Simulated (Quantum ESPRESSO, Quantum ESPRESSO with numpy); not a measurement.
# CaS (Oldhamite): polar coupling, polarons and model mobilities

Estimate the carrier mobilities of CaS (Oldhamite) from masses, dielectric constants, phonons and deformation potentials.

Main program and level: Quantum ESPRESSO 7.5; DFT LDA, scalar-relativistic, plane waves, PseudoDojo norm-conserving pseudopotentials.

Report form: the programs' logs are mostly left out.

The database entry behind the starting cell differs from later determinations by our own check (0.1 to 0.3 % short, probably kX units), so it need not match the best structure at ambient conditions.

### Step 1. The structure

Symmetry: Fm-3m, No. 225, cubic system. The conventional cell has a = 5.686 Å, b = 5.686 Å, c = 5.686 Å, α = 90.00°, β = 90.00°, γ = 90.00°. Nearest to Ca lie 6 S at 2.84 Å. S has 6 Ca at 2.84 Å nearest. Farther neighbours and most contacts between anions are not listed.

### Step 2. Ground state

The self-consistent density of the unstrained cell, on which its band runs build.

scf.in reads:

```
&CONTROL
  calculation = 'scf'
  prefix      = 'x'
  outdir      = './tmp'
  pseudo_dir  = './pseudo'
  tprnfor     = .true.
  tstress     = .true.
/
&SYSTEM
  ibrav       = 0
  nat         = 2
  ntyp        = 2
  ecutwfc     = 72.0
  occupations = 'fixed'
  nbnd        = 10
/
&ELECTRONS
  conv_thr         = 1.0d-12
  mixing_beta      = 0.7
  electron_maxstep = 100
/
ATOMIC_SPECIES
 Ca     40.0780  Ca.upf
 S      32.0600  S.upf
CELL_PARAMETERS angstrom
     0.000000000    2.843000000    2.843000000
     2.843000000    0.000000000    2.843000000
     2.843000000    2.843000000    0.000000000
ATOMIC_POSITIONS crystal
 Ca     0.000000000   0.000000000   0.000000000
 S      0.500000000   0.500000000   0.500000000
K_POINTS automatic
 8 8 8 0 0 0
```

Command:

```sh
> OMP_NUM_THREADS=1 mpirun -n 4 pw.x -nk 4 -in scf.in > scf.out
```

Wall time 5.5 s (4 MPI ranks of Intel Xeon 6975P-C (Granite Rapids), shared host); peak memory 0.08 GiB.

Numbers from this step:

* free energy: -1357.8106 eV
* energy per atom: -678.9053 eV
* volume per atom: 22.98 Å³
* pressure: -3.894 GPa
* gap on the ground-state mesh: 2.142 eV

At this level the gap is 2.14 eV on the k-mesh of the self-consistent run, which can miss the band edges.

### Step 3. Effective masses

The curvature is taken from levels at small steps around each extremum, in 13 directions and at two step lengths.

bands.in reads:

```
&CONTROL
  verbosity = 'high'
  calculation = 'bands'
  prefix      = 'x'
  outdir      = './tmp'
  pseudo_dir  = './pseudo'
/
&SYSTEM
  nbnd = 16
  ibrav       = 0
  nat         = 2
  ntyp        = 2
  ecutwfc     = 72.0
  occupations = 'fixed'
/
&ELECTRONS
  diago_full_acc = .true.
  diago_thr_init = 1.0d-9
  conv_thr         = 1.0d-12
  mixing_beta      = 0.7
  electron_maxstep = 100
/
ATOMIC_SPECIES
 Ca     40.0780  Ca.upf
 S      32.0600  S.upf
CELL_PARAMETERS angstrom
     0.000000000    2.843000000    2.843000000
     2.843000000    0.000000000    2.843000000
     2.843000000    2.843000000    0.000000000
ATOMIC_POSITIONS crystal
 Ca     0.000000000   0.000000000   0.000000000
 S      0.500000000   0.500000000   0.500000000
K_POINTS crystal
 106
   0.000000000 -0.500000000 -0.500000000 1
   0.000000000 -0.481900900 -0.481900900 1
   0.018099100 -0.500000000 -0.481900900 1
   0.018099100 -0.481900900 -0.500000000 1
   0.012797996 -0.487202004 -0.474404007 1
  -0.012797996 -0.487202004 -0.500000000 1
   0.012797996 -0.474404007 -0.487202004 1
  -0.012797996 -0.500000000 -0.487202004 1
      [... 98 more points cut here ...]
```

Command:

```sh
> OMP_NUM_THREADS=1 mpirun -n 4 pw.x -nk 4 -in bands.in > bands.out
```

Run time: 12 s. Hardware: 4 MPI ranks; peak memory 0.09 GiB.

This step gave:

- gap: 2.142 eV
- least direct gap at the extrema: 2.966 eV

Principal masses from central differences at 0.008 and 0.03 1/Å; none where several bands meet, where no mass tensor could be fitted or where the gap at the point is too small for a parabola; 0.04 and 0.08 1/Å away from Γ, extrapolated to zero step, since the plane-wave count jumps with k. Band extrema:

| band | point | k1 | k2 | k3 | valleys in the zone | degeneracy | E - E_VBM (eV) | direct gap there (eV) | m1 (m_e) | m2 (m_e) | m3 (m_e) | DOS mass of one valley (m_e) | conductivity mass (m_e) | non-parabolicity (1/eV) |
| --- | --- | --- | --- | --- | --- | --- | --- | --- | --- | --- | --- | --- | --- | --- |
| conduction | X | 0 | -0.5 | -0.5 | 3 | 1 | 2.142 | 2.966 | 0.299 | 0.299 | 1.42 | 0.503 | 0.406 | - |
| valence | Γ | 0 | 0 | 0 | 1 | 3 | 0 | 3.903 | - | - | - | - | - | - |

The refined gap is 2.142 eV, within a few meV of the value on the ground-state mesh. The valence top is threefold here, which spin–orbit coupling would split.

### Step 4. Deformation potentials

Levels of different cells share no zero. Differences between bands need none; single edges are taken against the potential at the nuclei and a deep semicore band.

This step: DFT LDA, scalar-relativistic, plane waves, PseudoDojo norm-conserving pseudopotentials (Quantum ESPRESSO with numpy post-processing).

This step gave:

```yaml
bulk_modulus: 51 GPa
conduction_volume_potential: 5.724 eV, from the deepest semicore band
valence_volume_potential: 3.395 eV, from the deepest semicore band
c11: 113.5 GPa
c12: 19.7 GPa
c44: 34.7 GPa
shear_deformation_potential_b: -0.257 eV (Bir-Pikus, valence band at Γ)
shear_deformation_potential_d: -2.966 eV (Bir-Pikus, valence band at Γ)
u_of_the_x_valleys: 0.603 eV, Herring-Vogt Xi_u of that conduction valley
effective_acoustic_potentials: 5.74, 4.82 eV, electrons and holes, as the scattering model takes them: the volume part, with a shear part where a uniaxial potential or b and d were obtained; below cubic symmetry the r.m.s. over the strain directions that were run, each counted once
volume_deformation_potential_of_the_gap: 2.329 eV, dE_gap/dlnV
pressure_coefficient_of_the_gap: -45.7 meV/GPa
```

Central differences at +-0.01; hydro per unit volume strain; trig: xy = yz = xz; mean over a degenerate set; potential at the nuclei: smooth potential under a Gaussian of 0.2 Å, mean over atoms; neither reference gives absolute potentials. Deformation, by row:

| strain | band | point | kx (Å⁻¹) | ky (Å⁻¹) | kz (Å⁻¹) | dE/d(strain), from the electrostatic potential at the nuclei (eV) | the same from the deepest semicore band (eV) | lowest branch less the mean (eV) | highest branch less the mean (eV) |
| --- | --- | --- | --- | --- | --- | --- | --- | --- | --- |
| hydro | conduction | X | -1.105 | 0 | 0 | 4.256 | 5.724 | - | - |
| hydro | valence | Γ | 0 | 0 | 0 | 1.927 | 3.395 | 0 | 0 |
| zz | conduction | X | -1.105 | 0 | 0 | 4.058 | 5.524 | - | - |
| zz | conduction | X | 0 | 0 | -1.105 | 4.661 | 6.127 | - | - |
| zz | valence | Γ | 0 | 0 | 0 | 1.93 | 3.396 | -0.515 | 0.257 |
| trig | conduction | X | -1.105 | 0 | 0 | -0.018 | -0.016 | - | - |
| trig | valence | Γ | 0 | 0 | 0 | 0.005 | 0.008 | -10.27 | 5.137 |

One per cent more volume, by uniform scaling, moves the gap of 2.14 eV by +23 meV.

### Step 5. Linear response at Γ

The response to fields and displacements at Γ gives ε∞, the Born charges and the optical modes.

This step: DFT LDA, scalar-relativistic, plane waves, PseudoDojo norm-conserving pseudopotentials (Quantum ESPRESSO 7.5).

ph.in reads:

```
phonons
&INPUTPH
  prefix = 'x'
  outdir = './tmp'
  fildyn = 'g.dyn'
  tr2_ph = 1.0d-16
  epsil  = .true.
/
0.000000000 0.000000000 0.000000000
```

scf.in is that of step 2.

Command:

```sh
> OMP_NUM_THREADS=1 mpirun -n 4 ph.x -nk 4 -in ph.in > ph.out
```

The job ended after 67 s (4 MPI ranks; peak memory 0.36 GiB; 4.4 min of CPU time).

This step gave:

```
Γ frequencies : 7.06, 7.06, 7.06, 208.9, 208.9, 208.9 cm⁻¹ (negative: imaginary), no sum rule, no LO-TO term
Γ symmetry    : T_1u G_15 G_4- I, T_1u G_15 G_4- I, T_1u G_15 G_4- I, T_1u G_15 G_4- I, T_1u G_15 G_4- I, T_1u G_15 G_4- I
```

ε∞:

```
5.23 0.00 0.00
0.00 5.23 0.00
0.00 0.00 5.23
```

Born charge (rows field, columns displacement), before the sum rule (e), principal values of the symmetric part by kind of site:

| atom | atoms with these values | low | middle | high | mean |
| --- | --- | --- | --- | --- | --- |
| Ca1 | 1 | 2.37 | 2.37 | 2.37 | 2.37 |
| S2 | 1 | -2.37 | -2.37 | -2.37 | -2.37 |

In full for Ca1:

```
2.37 0.00 0.00
0.00 2.37 0.00
0.00 0.00 2.37
```

Normalised displacements of the dynamical-matrix file; no sum rule. The modes at Γ (shares of kinetic energy by element, %):

```csv
mode,frequency (cm⁻¹),symmetry,Ca %,S %
1,7.1,T_1u G_15 G_4- I,56,44
2,7.1,T_1u G_15 G_4- I,56,44
3,7.1,T_1u G_15 G_4- I,56,44
4,208.9,T_1u G_15 G_4- I,44,56
5,208.9,T_1u G_15 G_4- I,44,56
6,208.9,T_1u G_15 G_4- I,44,56
```

Displacements in mode 5 (208.9 cm⁻¹), the largest set to 1:
```
Ca1  0.42 -0.28 -0.80
S2  -0.53  0.35  1.00
```

The ε∞ is isotropic, 5.23. Mean Born charge (rows field, columns displacement), before the sum rule: Ca1 2.37, S2 -2.37 e.

### Step 6. dynmat.x

The dynamical matrix is diagonalised with the sum rule, and the modes' dipoles give the ionic part of the static constant.

dynmat.in reads:

```
&INPUT
  fildyn = 'g.dyn'
  asr    = 'simple'
  fileig = 'dynmat.eig'
  lperm  = .true.
/
```

Command:

```sh
> dynmat.x -in dynmat.in > dynmat.out
```

Wall time 0.57 s (1 thread); peak memory 0.36 GiB.

This step gave:

- frequencies: 0, 0, 0, 208.8, 208.8, 208.8 cm⁻¹

Unit eigenvectors of the mass-weighted matrix after the sum rule; no LO-TO term. Modes at Γ, with each element's share of the kinetic energy:

```
mode  frequency (cm⁻¹)          symmetry  Ca %  S %
   1               0.0  T_1u G_15 G_4- I    56   44
   2               0.0  T_1u G_15 G_4- I    56   44
   3               0.0  T_1u G_15 G_4- I    56   44
   4             208.8  T_1u G_15 G_4- I    44   56
   5             208.8  T_1u G_15 G_4- I    44   56
   6             208.8  T_1u G_15 G_4- I    44   56
```

Each mode apart, no LO-TO term. Lines of the infrared spectrum (strongest = 100):

| position (cm⁻¹) | lines merged | label | IR intensity, relative |
| --- | --- | --- | --- |
| 209 | 3 | T_1u G_15 G_4- I | 100 |

ε₀ (ions relaxed, fixed cell):

```
12.97  0.00  0.00
 0.00 12.97  0.00
 0.00  0.00 12.97
```

The highest mode in this list at Γ, 208.8 cm⁻¹, has its largest share on S (56 % of the kinetic energy). The infrared spectrum is led by the line at 209 cm⁻¹ (T_1u G_15 G_4- I).

### Step 7. Zone-centre modes with the field of longitudinal waves

dynmat.in reads:

```
&INPUT
  fildyn = 'g.dyn'
  asr    = 'simple'
  fileig = 'dynmat.eig'
  q(1)   = 1.0
  q(2)   = 0.0
  q(3)   = 0.0
/
```

Command:

```sh
> dynmat.x -in dynmat.in > dynmat.out
```

The job ended after 0.57 s (1 thread; peak memory 0.36 GiB).

This step gave:

```yaml
frequencies: 0, 0, 0, 208.8, 208.8, 328.7 cm⁻¹
```

### Step 8. Models fed with these numbers

The masses and dielectric data now enter closed formulas: Feynman's polaron for polar coupling, and, with the potentials and the stiffness, relaxation times for acoustic, polar and impurity scattering.

This step: DFT LDA, scalar-relativistic, plane waves, PseudoDojo norm-conserving pseudopotentials (Quantum ESPRESSO with numpy post-processing).

Numbers from this step:

```yaml
electron_hydrogenic_level: 32.8 meV, effective-mass donor or acceptor, conductivity mass and static constant
electron_bohr_radius: 16.9 Å
hole_hydrogenic_level: 66.9 meV, effective-mass donor or acceptor, conductivity mass and static constant
hole_bohr_radius: 8.3 Å
froehlich_estimate_of_the_gap_shift: -134.6 meV, zero-point, weak-coupling estimate
wannier_exciton_binding: 135, 22 meV, with eps_inf and with eps_static
```

Parabolic valleys; elastic rates added, polar scattering with in-scattering (Rode's ladder). Electrons at 300 K, model:

```
n = N_ionised (cm^-3)  mobility (cm²/Vs)  |S| (uV/K)  conductivity (S/cm)  power factor (uW/cm K²)
              1.00e15               79.7        1051               0.0128                   0.0141
              1.00e16               79.2         853                0.127                   0.0924
              1.00e17               76.6         657                 1.23                     0.53
              1.00e18               67.5         466                 10.8                     2.35
              1.00e19               55.3         281                 88.7                     6.99
              1.00e20                 49         122                  784                     11.7
```

Parabolic valleys; elastic rates added, polar scattering with in-scattering (Rode's ladder). Holes at 300 K, model:

| n = N_ionised (cm^-3) | mobility (cm²/Vs) | \|S\| (uV/K) | conductivity (S/cm) | power factor (uW/cm K²) |
| --- | --- | --- | --- | --- |
| 1.00e15 | 31.5 | 1106 | 0.00505 | 0.00618 |
| 1.00e16 | 31.4 | 908 | 0.0503 | 0.0414 |
| 1.00e17 | 30.6 | 711 | 0.49 | 0.248 |
| 1.00e18 | 27.6 | 519 | 4.42 | 1.19 |
| 1.00e19 | 22.7 | 332 | 36.4 | 4.02 |
| 1.00e20 | 19.7 | 159 | 316 | 7.96 |

Isotropic Froehlich model, one effective LO mode; binding, v, w, mass and radius near 0 K, while the mobility takes v and w at 300 K. Polarons, by row:

```csv
carrier,Froehlich alpha,alpha hw (meV),Feynman binding energy (meV),v,w,model mass v²/w² (band masses),radius (Å),Hellwarth mobility at 300 K (cm²/Vs)
electron,1.48,60.2,61.6,3.12,2.75,1.29,28.2,46.8
hole,1.83,74.4,76.6,3.17,2.7,1.38,20.4,17.2
```

300 K, model. Table of mobility by carriers; values in cm²/Vs:

| carriers (cm^-3) | electron, mobility | hole, mobility |
| --- | --- | --- |
| 1.0e15 | 79.7 | 31.5 |
| 1.0e16 | 79.2 | 31.4 |
| 1.0e17 | 76.6 | 30.6 |
| 1.0e18 | 67.5 | 27.6 |
| 1.0e19 | 55.3 | 22.7 |
| 1.0e20 | 49 | 19.7 |

Models at n = N_ionised = 1e16 cm^-3; no intervalley or optical deformation scattering. Table of electron mobility by temperature; values in cm²/Vs:

| temperature (K) | Hellwarth polaron | acoustic | polar optical | impurity | total |
| --- | --- | --- | --- | --- | --- |
| 100 | 539 | 6910 | 3080 | 16500 | 1600 |
| 150 | 152 | 3760 | 560 | 26600 | 449 |
| 200 | 83.6 | 2440 | 223 | 37700 | 197 |
| 300 | 46.8 | 1330 | 85.4 | 62300 | 79.2 |
| 400 | 35.1 | 864 | 53.6 | 89500 | 50.1 |
| 500 | 29.3 | 618 | 41.2 | 1.2e5 | 38.3 |
| 700 | 23.4 | 373 | 30.9 | 1.8e5 | 28 |

Models at n = N_ionised = 1e16 cm^-3; no intervalley or optical deformation scattering. Hole mobility against temperature; values in cm²/Vs:

```
temperature (K)  Hellwarth polaron  acoustic  polar optical  impurity  total
            100                197      2540           1220      9360    657
            150               55.6      1380            222     15200    179
            200               30.5       899           88.4     21600     78
            300               17.2       489           33.9     36000   31.4
            400                 13       318           21.3     51800   19.8
            500               10.9       227           16.3     69000   15.1
            700               8.78       137           12.3     1.1e5     11
```

Formulas: α = (e²/4πε₀ħ)(1/ε∞ − 1/ε₀)√(m/2ħω) with the density-of-states mass of one valley; Feynman's variational v and w at temperature (Ōsaka), with Hellwarth's mobility on the conductivity mass; acoustic rate ∝ D² kT g(E)/C; Brooks–Herring impurities; elastic rates added at each energy, and the polar term solved with its in-scattering on Rode's ladder of energies E ± ħω; hydrogenic level 13.6 eV · m/ε₀² on the conductivity mass.

The models took:

| Property | Result |
| --- | --- |
| masses from | DFT LDA, scalar-relativistic, plane waves, PseudoDojo norm-conserving pseudopotentials  |
| coupling from | DFT LDA, scalar-relativistic, plane waves, PseudoDojo norm-conserving pseudopotentials  |
| ε∞ | 5.234  |
| ε static | 12.97  |
| LO energy | 40.75 meV, effective (Hellwarth-Biaggio B) |
| longitudinal modulus | 103.7 GPa |
| potential reference | deepest semicore band  |
| electron DOS mass | 0.503 m_e, one valley and band |
| electron conductivity mass | 0.406 m_e |
| electron valleys or bands | 3  |
| electron deformation potential | 5.74 eV (0.5 at least) |
| hole DOS mass | 0.769 m_e, one valley and band |
| hole conductivity mass | 0.827 m_e |
| hole valleys or bands | 3  |
| hole deformation potential | 4.82 eV (0.5 at least) |

### Step 9. Outcome

```json
{
  "electron polaron": "α = 1.48, binding 61.6 meV, Hellwarth mobility (polar modes) 46.8 cm²/Vs at 300 K",
  "hole polaron": "α = 1.83, binding 76.6 meV, Hellwarth mobility (polar modes) 17.2 cm²/Vs at 300 K",
  "electron mobility, model, 300 K, 1e17 cm⁻³": "76.6 cm²/Vs",
  "hole mobility, model, 300 K, 1e17 cm⁻³": "30.6 cm²/Vs",
  "electron hydrogenic level": "32.8 meV, effective-mass donor or acceptor, conductivity mass and static constant",
  "electron bohr radius": "16.9 Å",
  "hole hydrogenic level": "66.9 meV, effective-mass donor or acceptor, conductivity mass and static constant",
  "hole bohr radius": "8.3 Å",
  "Fröhlich estimate of the gap shift": "-134.6 meV, zero-point, weak-coupling estimate",
  "Wannier exciton binding": "135, 22 meV, with eps_inf and with eps_static"
}
```

**Reading.** Both carriers couple with intermediate strength, and form large polarons of raised mass. The continuum model cannot tell whether a carrier traps itself on a few atoms, as holes do in many halides and oxides. Two models stand side by side: the polaron model dresses the carrier and counts polar modes alone, while the relaxation-time model keeps the bare mass and adds acoustic and impurity scattering, so their mobilities need not agree. Hellwarth's formula also reads low where kT is well under the phonon energy, by about 3kT/2ħω. For electrons at 300 K and 1e16 cm⁻³ the polar optical scattering limits the model's mobility. For holes at 300 K and 1e16 cm⁻³ the polar optical scattering limits the model's mobility. These are closed-form models on parabolic, isotropic bands, good for trends. They leave out intervalley, optical deformation and piezoelectric scattering, so where polar coupling is weak the mobilities can be several times too high, for holes up to ten times. Semilocal functionals usually give gaps that are too small, and light masses that are too light along with them. Without spin–orbit coupling the valence top is threefold; the coupling would split off one band and change the heavy-hole masses.

[Launcher and loader lines and one remark on files are left out of these logs.]

[Logs are printed without paths, hosts, clocks, repeated set-up lines and the standing remarks that a program may print on its own settings, such as how far it seeks lower states.]

[Hosts, paths, dates, database ids (printed as entryN), source tags and the programs' standing remarks are cut or masked in the printed files.]
